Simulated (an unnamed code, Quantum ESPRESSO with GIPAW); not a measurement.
## Shieldings and field gradients in Al5C3N

What would the 13C NMR spectrum of Al5C3N look like, and which site gives which line?

Calculated with Quantum ESPRESSO with GIPAW 8.0dev (patched build); DFT, PBEsol, plane-wave PAW (pslibrary 1.0.0 recipes), scalar-relativistic, GIPAW; a patched development version of the program.

## Step 1: The structure

Symmetry: P6_3/mmc, No. 194, hexagonal system. Conventional cell: a = 3.346 Å, b = 3.346 Å, c = 20.971 Å, α = 90.00°, β = 90.00°, γ = 120.00°. Nearest to Al lie 3 C at 1.95 Å and 1 N at 2.02 Å. Nearest to Al lie 4 C at 1.94 to 2.18 Å. Nearest to Al lie 3 N at 1.93 Å and 2 C at 2.30 Å. Nearest to N lie 5 Al at 1.93 to 2.02 Å. Nearest to C lie 6 Al at 2.18 Å. Nearest to C lie 5 Al at 1.94 to 2.30 Å. Farther neighbours and most contacts between anions are not listed.

The cell is a computed entry of the Materials Project; it need not be the form that is stable at ambient conditions.

This structure had its atoms relaxed beforehand (DFT, PBEsol, plane-wave PAW (pslibrary 1.0.0 recipes), Quantum ESPRESSO with GIPAW), starting from the database entry, since shieldings follow bond lengths closely.

## Step 2: Ground state

First the ground state. The response equations take the occupied wavefunctions as exact, so conv_thr is set much tighter than for an energy. No empty states are asked for: the response is solved without them. The mesh has a spacing of 0.22 Å⁻¹ at most. The PAW files were made with ld1.x from the pslibrary 1.0.0 recipes, with GIPAW reconstruction switched on.

The input, run_scf.py:

```python
from ase import Atoms
from ase.calculators.espresso import Espresso, EspressoProfile

atoms = Atoms(
    ['Al', 'Al', 'Al', 'Al', 'Al', 'Al', 'Al', 'Al', 'Al', 'Al', 'N', 'N', 'C', 'C', 'C', 'C', 'C', 'C'],
    cell=[
        [3.34566188, 0.00000000, 0.00000000],
        [-1.67283094, 2.89742818, 0.00000000],
        [0.00000000, 0.00000000, 20.97145600],
    ],
    scaled_positions=[
        [0.00000000, 0.00000000, 0.65387957],
        [-0.00000000, 0.00000000, 0.15387957],
        [0.66666667, 0.33333333, 0.54792038],
        [0.33333333, 0.66666667, 0.04792038],
        [0.66666667, 0.33333333, 0.95207962],
        [0.33333333, 0.66666667, 0.45207962],
        [-0.00000000, -0.00000000, 0.84612043],
        [0.00000000, -0.00000000, 0.34612043],
        [0.33333333, 0.66666667, 0.25000000],
        [0.66666667, 0.33333333, 0.75000000],
        [0.00000000, 0.00000000, 0.25000000],
        [-0.00000000, -0.00000000, 0.75000000],
        [-0.00000000, -0.00000000, 0.50000000],
        [-0.00000000, -0.00000000, -0.00000000],
        [0.66666667, 0.33333333, 0.85980841],
        [0.33333333, 0.66666667, 0.35980841],
        [0.33333333, 0.66666667, 0.14019159],
        [0.66666667, 0.33333333, 0.64019159],
    ],
    pbc=True,
)
atoms.calc = Espresso(
    profile=EspressoProfile(command='mpirun -np 4 pw.x -nk 4', pseudo_dir='./'),
    pseudopotentials={
        'Al': 'Al.pbesol-n-kjpaw_psl.1.0.0-gipaw.UPF',
        'N': 'N.pbesol-n-kjpaw_psl.1.0.0-gipaw.UPF',
        'C': 'C.pbesol-n-kjpaw_psl.1.0.0-gipaw.UPF',
    },
    input_data={
        'control': {'calculation': 'scf', 'prefix': 'x', 'outdir': './tmp/'},
        'system': {'ecutwfc': 55, 'ecutrho': 340, 'nbnd': 32},
        'electrons': {'conv_thr': 1.0e-10, 'mixing_beta': 0.7, 'electron_maxstep': 100},
    },
    kpts=(10, 10, 2),
    koffset=(0, 0, 0),
)
print('energy', atoms.get_potential_energy(), 'eV')
```

ASE writes espresso.pwi from it and starts pw.x, whose log goes to espresso.pwo.

On the command line:

```bash
$ python run_scf.py
```

Log:

```text
Warning: card &CELL ignored
Warning: card &FCP ignored
Warning: card &RISM ignored
[...]
as large as its charge; the limit is 4.5
     Functions over the limit replaced by smooth ones with the moment of the charge, as mend_augmentation asks: 2
     This moves results (see INPUT_PW). Waves and levels in the save fit builds from 8.0dev_s219 on
     using ibrav=0 with symmetry is DISCOURAGED, use correct ibrav instead

     bravais-lattice index     =            0
     lattice parameter (alat)  =       6.3224  a.u.
     unit-cell volume          =    1371.8920 (a.u.)^3
     number of atoms/cell      =           18
     number of atomic types    =            3
     number of electrons       =        64.00
     number of Kohn-Sham states=           32
     kinetic-energy cutoff     =      55.0000  Ry
     charge density cutoff     =     340.0000  Ry
     scf convergence threshold =      1.0E-10
     mixing beta               =       0.7000
     number of iterations used =            8  plain     mixing
     Exchange-correlation= SLA-PW-PSX-PSC
                           (   1   4  10   8   0   0   0)
[...]
Al                3.00    26.98154     Al( 1.00)
     N                 5.00    14.00700     N ( 1.00)
     C                 4.00    12.01100     C ( 1.00)

     24 Sym. Ops., with inversion, found (12 have fractional translation)
[...]
number of k points=    28
[...]
Dense  grid:   145247 G-vectors     FFT dimensions: (  40,  40, 240)

     Smooth grid:    75445 G-vectors     FFT dimensions: (  30,  30, 192)

     Check: negative core charge=   -0.000002

     Initial potential from superposition of free atoms

     starting charge      63.9779, renormalised to      64.0000
     Starting wfcs are   72 randomized atomic wfcs

     Self-consistent Calculation

     iteration #  1     ecut=    55.00 Ry     beta= 0.70
     Davidson diagonalization with overlap
     ethr =  1.00E-02,  avg # of iterations =  2.0

     total energy              =    -547.81999644 Ry
     estimated scf accuracy    <       4.76182757 Ry

     iteration #  2     ecut=    55.00 Ry     beta= 0.70
     Davidson diagonalization with overlap
     ethr =  7.44E-03,  avg # of iterations =  3.1

     total energy              =    -549.29087779 Ry
     estimated scf accuracy    <       3.38814421 Ry

     iteration #  3     ecut=    55.00 Ry     beta= 0.70
     Davidson diagonalization with overlap
     ethr =  5.29E-03,  avg # of iterations =  3.9

     total energy              =    -549.79408306 Ry
     estimated scf accuracy    <       0.66869185 Ry

[...]
total energy              =    -549.92462515 Ry
[...]
iteration # 20     ecut=    55.00 Ry     beta= 0.70
     Davidson diagonalization with overlap
     ethr =  3.78E-12,  avg # of iterations =  2.1

     total energy              =    -549.92462515 Ry
     estimated scf accuracy    <          8.6E-10 Ry

     iteration # 21     ecut=    55.00 Ry     beta= 0.70
     Davidson diagonalization with overlap
     ethr =  1.34E-12,  avg # of iterations =  4.1

     End of self-consistent calculation
     [one-electron energies left out]

!    total energy              =    -549.92462515 Ry
     total all-electron energy =     -5521.004273 Ry
     estimated scf accuracy    <          3.3E-11 Ry

     The total energy is the sum of the following terms:
     one-electron contribution =      13.26879581 Ry
     hartree contribution      =      33.41707487 Ry
     xc contribution           =     -65.73906722 Ry
     ewald contribution        =    -143.28039474 Ry
     one-center paw contrib.   =    -387.59103386 Ry

     convergence has been achieved in  21 iterations
[...]
JOB DONE.
```

It took 2.7 min on 4 MPI ranks of Arm Neoverse V1, shared host; peak memory 1.3 GiB.

It converged in 21 cycles to an estimated accuracy of 3e-11 Ry, on 28 irreducible k-points.

## Step 3: GIPAW: job nmr

A uniform field breaks periodicity, so gipaw.x applies it as a wave of small q and takes the limit. It solves for the first-order states, builds the induced current and gets the field at each nucleus by Biot–Savart; the PAW spheres add what the smooth waves miss near the nuclei. pawproj makes the reconstruction use the PAW data sets' own projectors.

The input, nmr.in:

```
&inputgipaw
  job = 'nmr'
  prefix = 'x'
  tmp_dir = './tmp/'
  restart_mode = 'from_scratch'
  verbosity = 'low'
  q_gipaw = 0.01
  spline_ps = .true.
  conv_threshold = 1.0d-11
  use_nmr_macroscopic_shape = .false.
  pawproj(1) = .true.
  pawproj(2) = .true.
  pawproj(3) = .true.
/
```

On the command line:

```bash
$ mpirun -np 4 gipaw.x -in nmr.in > nmr.out
```

Log:

```text
[banner, memory and clock lines left out]
[a note of our patched build left out]

     Parallelizing q-star over 1 images

     IMPORTANT: XC functional enforced from input :
     Exchange-correlation= PBESOL
                           (   1   4  10   8   0   0   0)
     Any further DFT definition will be discarded
     Please, verify this is what you really want

     In N.pbesol-n-kjpaw_psl.1.0.0-gipaw.UPF the largest augmentation function (projectors 1 and 4, L = 1) is 9.4 times
     as large as its charge; the limit is 4.5
     Functions over the limit replaced by smooth ones with the moment of the charge, as in the saved run: 2

     Check: negative core charge=   -0.000002
[...]
WARNING: some symmetry operations do not permute x, y and z, so the susceptibility and the shape term are
     wrong: all shieldings move alike (in wurtzite BN nosym gave 13 and 6 ppm more at 3 and 6 points an axis).
     Run pw.x with nosym, and raise the mesh until the susceptibility stays

     alpha_pv=     32.2601 eV

     spline_ps is .false., expect some extrapolation errors

     q-space interpolation up to    66.00 Rydberg

     GIPAW job: nmr
     NMR macroscopic correction: no
[...]
Computing the magnetic susceptibility     isolve=0    ethr=  0.1000E-10
     Starting from scratch
     k-point #    1 of    28      pool #  1    cpu time:       2.0
[...]
End of magnetic susceptibility calculation

     f-sum rule (1st term):
           -63.6899         -0.0000          0.0000
            -0.0000        -63.6899          0.0000
             0.0000          0.0000        -63.6321

     f-sum rule (2nd term):
            -0.4795          0.0000          0.0000
             0.0000         -0.4795         -0.0000
             0.0000          0.0000         -0.4917

     f-sum rule (should be   -64.1209):
           -64.1693         -0.0000          0.0000
            -0.0000        -64.1693          0.0000
             0.0000          0.0000        -64.1238

[... susceptibilities left out ...]
     Contributions to the NMR chemical shifts: -------------------------------

     Macroscopic shape contribution in ppm:                    0.00
             0.0000          0.0000          0.0000
             0.0000          0.0000          0.0000
             0.0000          0.0000          0.0000

     Core contribution in ppm:

     Atom  1  Al  pos: (  0.000000  0.000000  4.098683)  core sigma:         765.91
     Atom  2  Al  pos: (  0.000000  0.000000  0.964556)  core sigma:         765.91
     Atom  3  Al  pos: (  0.500000  0.288675  3.434504)  core sigma:         765.91
     Atom  4  Al  pos: ( -0.000000  0.577350  0.300377)  core sigma:         765.91
     Atom  5  Al  pos: (  0.500000  0.288675  5.967876)  core sigma:         765.91
     Atom  6  Al  pos: ( -0.000000  0.577350  2.833750)  core sigma:         765.91
     Atom  7  Al  pos: (  0.000000  0.000000  5.303697)  core sigma:         765.91
     Atom  8  Al  pos: (  0.000000  0.000000  2.169571)  core sigma:         765.91
     Atom  9  Al  pos: ( -0.000000  0.577350  1.567063)  core sigma:         765.91
     Atom 10  Al  pos: (  0.500000  0.288675  4.701190)  core sigma:         765.91
     Atom 11  N   pos: (  0.000000  0.000000  1.567063)  core sigma:         235.22
     Atom 12  N   pos: (  0.000000  0.000000  4.701190)  core sigma:         235.22
     Atom 13  C   pos: (  0.000000  0.000000  3.134127)  core sigma:         199.99
     Atom 14  C   pos: (  0.000000  0.000000  0.000000)  core sigma:         199.99
     Atom 15  C   pos: (  0.500000  0.288675  5.389497)  core sigma:         199.99
     Atom 16  C   pos: ( -0.000000  0.577350  2.255370)  core sigma:         199.99
     Atom 17  C   pos: ( -0.000000  0.577350  0.878756)  core sigma:         199.99
     Atom 18  C   pos: (  0.500000  0.288675  4.012883)  core sigma:         199.99

     Bare contribution in ppm:

     Atom  1  Al  pos: (  0.000000  0.000000  4.098683)  bare sigma:         -19.72
[...]
Atom  2  Al  pos: (  0.000000  0.000000  0.964556)  bare sigma:         -19.72
[...]
Atom  3  Al  pos: (  0.500000  0.288675  3.434504)  bare sigma:         -18.88
[...]
Atom  4  Al  pos: ( -0.000000  0.577350  0.300377)  bare sigma:         -18.88
[...]
Atom  5  Al  pos: (  0.500000  0.288675  5.967876)  bare sigma:         -18.88
[...]
Atom  6  Al  pos: ( -0.000000  0.577350  2.833750)  bare sigma:         -18.88
[...]
Atom  7  Al  pos: (  0.000000  0.000000  5.303697)  bare sigma:         -19.72
[...]
Atom  8  Al  pos: (  0.000000  0.000000  2.169571)  bare sigma:         -19.72
[...]
Atom  9  Al  pos: ( -0.000000  0.577350  1.567063)  bare sigma:         -18.23
[...]
Atom 10  Al  pos: (  0.500000  0.288675  4.701190)  bare sigma:         -18.23
[...]
Atom 11  N   pos: (  0.000000  0.000000  1.567063)  bare sigma:           8.09
[...]
Atom 12  N   pos: (  0.000000  0.000000  4.701190)  bare sigma:           8.09
[...]
Atom 13  C   pos: (  0.000000  0.000000  3.134127)  bare sigma:         -26.57
[...]
Atom 11  N   pos: (  0.000000  0.000000  1.567063)  para_oo sigma:          -0.24
[...]
Atom 12  N   pos: (  0.000000  0.000000  4.701190)  para_oo sigma:          -0.24
[...]
Atom 13  C   pos: (  0.000000  0.000000  3.134127)  para_oo sigma:          -0.11
[...]
Atom 14  C   pos: (  0.000000  0.000000  0.000000)  para_oo sigma:          -0.11
[...]
Atom 15  C   pos: (  0.500000  0.288675  5.389497)  para_oo sigma:          -0.23
[...]
Atom 16  C   pos: ( -0.000000  0.577350  2.255370)  para_oo sigma:          -0.23
[...]
Atom 17  C   pos: ( -0.000000  0.577350  0.878756)  para_oo sigma:          -0.23
[...]
Atom 18  C   pos: (  0.500000  0.288675  4.012883)  para_oo sigma:          -0.23
[...]
Paramagnetic US L_R Q_R contribution in ppm:

     Atom  1  Al  pos: (  0.000000  0.000000  4.098683)  para_lq sigma:           5.71
[...]
Atom  2  Al  pos: (  0.000000  0.000000  0.964556)  para_lq sigma:           5.71
[...]
Atom  3  Al  pos: (  0.500000  0.288675  3.434504)  para_lq sigma:           4.94
[...]
Atom  4  Al  pos: ( -0.000000  0.577350  0.300377)  para_lq sigma:           4.94
[...]
Atom  5  Al  pos: (  0.500000  0.288675  5.967876)  para_lq sigma:           4.94
[...]
Atom  6  Al  pos: ( -0.000000  0.577350  2.833750)  para_lq sigma:           4.94
[...]
Atom  7  Al  pos: (  0.000000  0.000000  5.303697)  para_lq sigma:           5.71
[...]
Atom  8  Al  pos: (  0.000000  0.000000  2.169571)  para_lq sigma:           5.71
[...]
Atom  9  Al  pos: ( -0.000000  0.577350  1.567063)  para_lq sigma:           3.12
[...]
Atom 10  Al  pos: (  0.500000  0.288675  4.701190)  para_lq sigma:           3.12
[...]
Atom 11  N   pos: (  0.000000  0.000000  1.567063)  para_lq sigma:         -51.69
[...]
Atom 12  N   pos: (  0.000000  0.000000  4.701190)  para_lq sigma:         -51.69
[...]
Atom 13  C   pos: (  0.000000  0.000000  3.134127)  para_lq sigma:         -24.76
[...]
Atom 14  C   pos: (  0.000000  0.000000  0.000000)  para_lq sigma:         -24.76
[...]
Atom 15  C   pos: (  0.500000  0.288675  5.389497)  para_lq sigma:         -25.48
[...]
Atom 16  C   pos: ( -0.000000  0.577350  2.255370)  para_lq sigma:         -25.48
[...]
Atom 17  C   pos: ( -0.000000  0.577350  0.878756)  para_lq sigma:         -25.48
[...]
Atom 18  C   pos: (  0.500000  0.288675  4.012883)  para_lq sigma:         -25.48
[...]
Total NMR chemical shifts in ppm: ---------------------------------------
     (adopting the Simpson convention for anisotropy and asymmetry)-----------

     Atom  1  Al  pos: (  0.000000  0.000000  4.098683)  Total sigma:         437.57
           459.5565         -0.0000          0.0000
            -0.0000        459.5565          0.0000
            -0.0000          0.0000        393.6031

     Al      1    anisotropy:    -65.95    eta:    0.0000
[...]
Atom  2  Al  pos: (  0.000000  0.000000  0.964556)  Total sigma:         437.57
[... its tensor is left out ...]
     Atom  3  Al  pos: (  0.500000  0.288675  3.434504)  Total sigma:         457.46
           422.3629         -0.0000         -0.0000
            -0.0000        422.3629          0.0000
            -0.0000          0.0000        527.6581

     Al      3    anisotropy:    105.30    eta:    0.0000
[...]
Atom  4  Al  pos: ( -0.000000  0.577350  0.300377)  Total sigma:         457.46
[... its tensor is left out ...]
     Atom  5  Al  pos: (  0.500000  0.288675  5.967876)  Total sigma:         457.46
[... its tensor is left out ...]
     Atom  6  Al  pos: ( -0.000000  0.577350  2.833750)  Total sigma:         457.46
[... its tensor is left out ...]
     Atom  7  Al  pos: (  0.000000  0.000000  5.303697)  Total sigma:         437.57
[... its tensor is left out ...]
     Atom  8  Al  pos: (  0.000000  0.000000  2.169571)  Total sigma:         437.57
[... its tensor is left out ...]
     Atom  9  Al  pos: ( -0.000000  0.577350  1.567063)  Total sigma:         514.93
           563.3127         -0.0000         -0.0000
            -0.0000        563.3127          0.0000
            -0.0000          0.0000        418.1681

     Al      9    anisotropy:   -145.14    eta:    0.0000
[...]
Atom 10  Al  pos: (  0.500000  0.288675  4.701190)  Total sigma:         514.93
[... its tensor is left out ...]
     Atom 11  N   pos: (  0.000000  0.000000  1.567063)  Total sigma:         121.72
           134.5014         -0.0000          0.0000
            -0.0000        134.5014         -0.0000
            -0.0000         -0.0000         96.1700

     N      11    anisotropy:    -38.33    eta:    0.0000
[...]
Atom 12  N   pos: (  0.000000  0.000000  4.701190)  Total sigma:         121.72
[... its tensor is left out ...]
     Atom 13  C   pos: (  0.000000  0.000000  3.134127)  Total sigma:          97.08
            84.4597          0.0000          0.0000
             0.0000         84.4597          0.0000
             0.0000          0.0000        122.3348

     C      13    anisotropy:     37.88    eta:    0.0000
[...]
Atom 14  C   pos: (  0.000000  0.000000  0.000000)  Total sigma:          97.08
[... its tensor is left out ...]
     Atom 15  C   pos: (  0.500000  0.288675  5.389497)  Total sigma:          97.28
            89.2148         -0.0000          0.0000
            -0.0000         89.2148         -0.0000
             0.0000         -0.0000        113.4114

     C      15    anisotropy:     24.20    eta:    0.0000
[...]
Atom 16  C   pos: ( -0.000000  0.577350  2.255370)  Total sigma:          97.28
[... its tensor is left out ...]
     Atom 17  C   pos: ( -0.000000  0.577350  0.878756)  Total sigma:          97.28
[... its tensor is left out ...]
     Atom 18  C   pos: (  0.500000  0.288675  4.012883)  Total sigma:          97.28
[... its tensor is left out ...]
```

Elapsed: 30 min, on 4 MPI ranks; peak memory 0.72 GiB.

The f-sum rule is met to 0.048 of 64.1 (0.08 %). Converged shieldings require that this miss be small, but a small miss does not prove them. gipaw.x warns that with these symmetry operations the susceptibility and the shape term are unreliable; the other terms are not touched. This build smooths some augmentation functions of the files as it reads them, which, it says, moves results; by how much was not measured here.

From the symmetric part of each tensor, with principal values σ11 ≤ σ22 ≤ σ33: σ_iso is their mean, the span is σ33 − σ11 and the skew 3(σ_iso − σ22)/span. (gipaw.x prints an anisotropy in another convention.)

| site | atom no. | atoms in cell | σ_iso (ppm) | span (ppm) | skew |
| --- | --- | --- | --- | --- | --- |
| Al(1) | 1 | 4 | 437.6 | 66.0 | -1.00 |
| Al(2) | 3 | 4 | 457.5 | 105.3 | 1.00 |
| Al(3) | 9 | 2 | 514.9 | 145.1 | -1.00 |
| N | 11 | 2 | 121.7 | 38.3 | -1.00 |
| C(1) | 13 | 2 | 97.1 | 37.9 | 1.00 |
| C(2) | 15 | 4 | 97.3 | 24.2 | 1.00 |

The macroscopic shape term is switched off. Differences within the crystal don't depend on it, but shieldings of different compounds can't be compared to better than a few ppm without it.

An axis of order three or more runs through Al(1), Al(2), Al(3), N, C(1) and C(2), so two principal values coincide and the skew is ±1. In this run the largest span is that of Al(3) (site symmetry -6m2), with principal values 418.2, 563.3 and 563.3 ppm.

How the isotropic values are made up (ppm). The core part is that of the free atom's core; bare is the current of the smooth valence states; the last two are what the PAW spheres add to the diamagnetic and the paramagnetic current:

| site | core | bare | reconstruction, dia | reconstruction, para |
| --- | --- | --- | --- | --- |
| Al(1) | 765.9 | -19.7 | 2.5 | -311.2 |
| Al(2) | 765.9 | -18.9 | 2.2 | -291.8 |
| Al(3) | 765.9 | -18.2 | 2.2 | -235.0 |
| N | 235.2 | 8.1 | 6.7 | -128.3 |
| C(1) | 200.0 | -26.6 | 4.3 | -80.6 |
| C(2) | 200.0 | -24.6 | 4.6 | -82.7 |

[end of part 1 of 2]

[Banner, clock, file and message-heading lines were taken out of the pw.x and gipaw.x logs.]

[Logs are printed without paths, hosts, clocks, repeated set-up lines and the standing remarks that a program may print on its own settings, such as how far it seeks lower states.]

[Hosts, paths, dates, database ids (printed as entryN), source tags and the programs' standing remarks are cut or masked in the printed files.]

[Where no reference line passes its bar on scatter, no shift is given, so a measured shift of this compound may stand uncompared.]
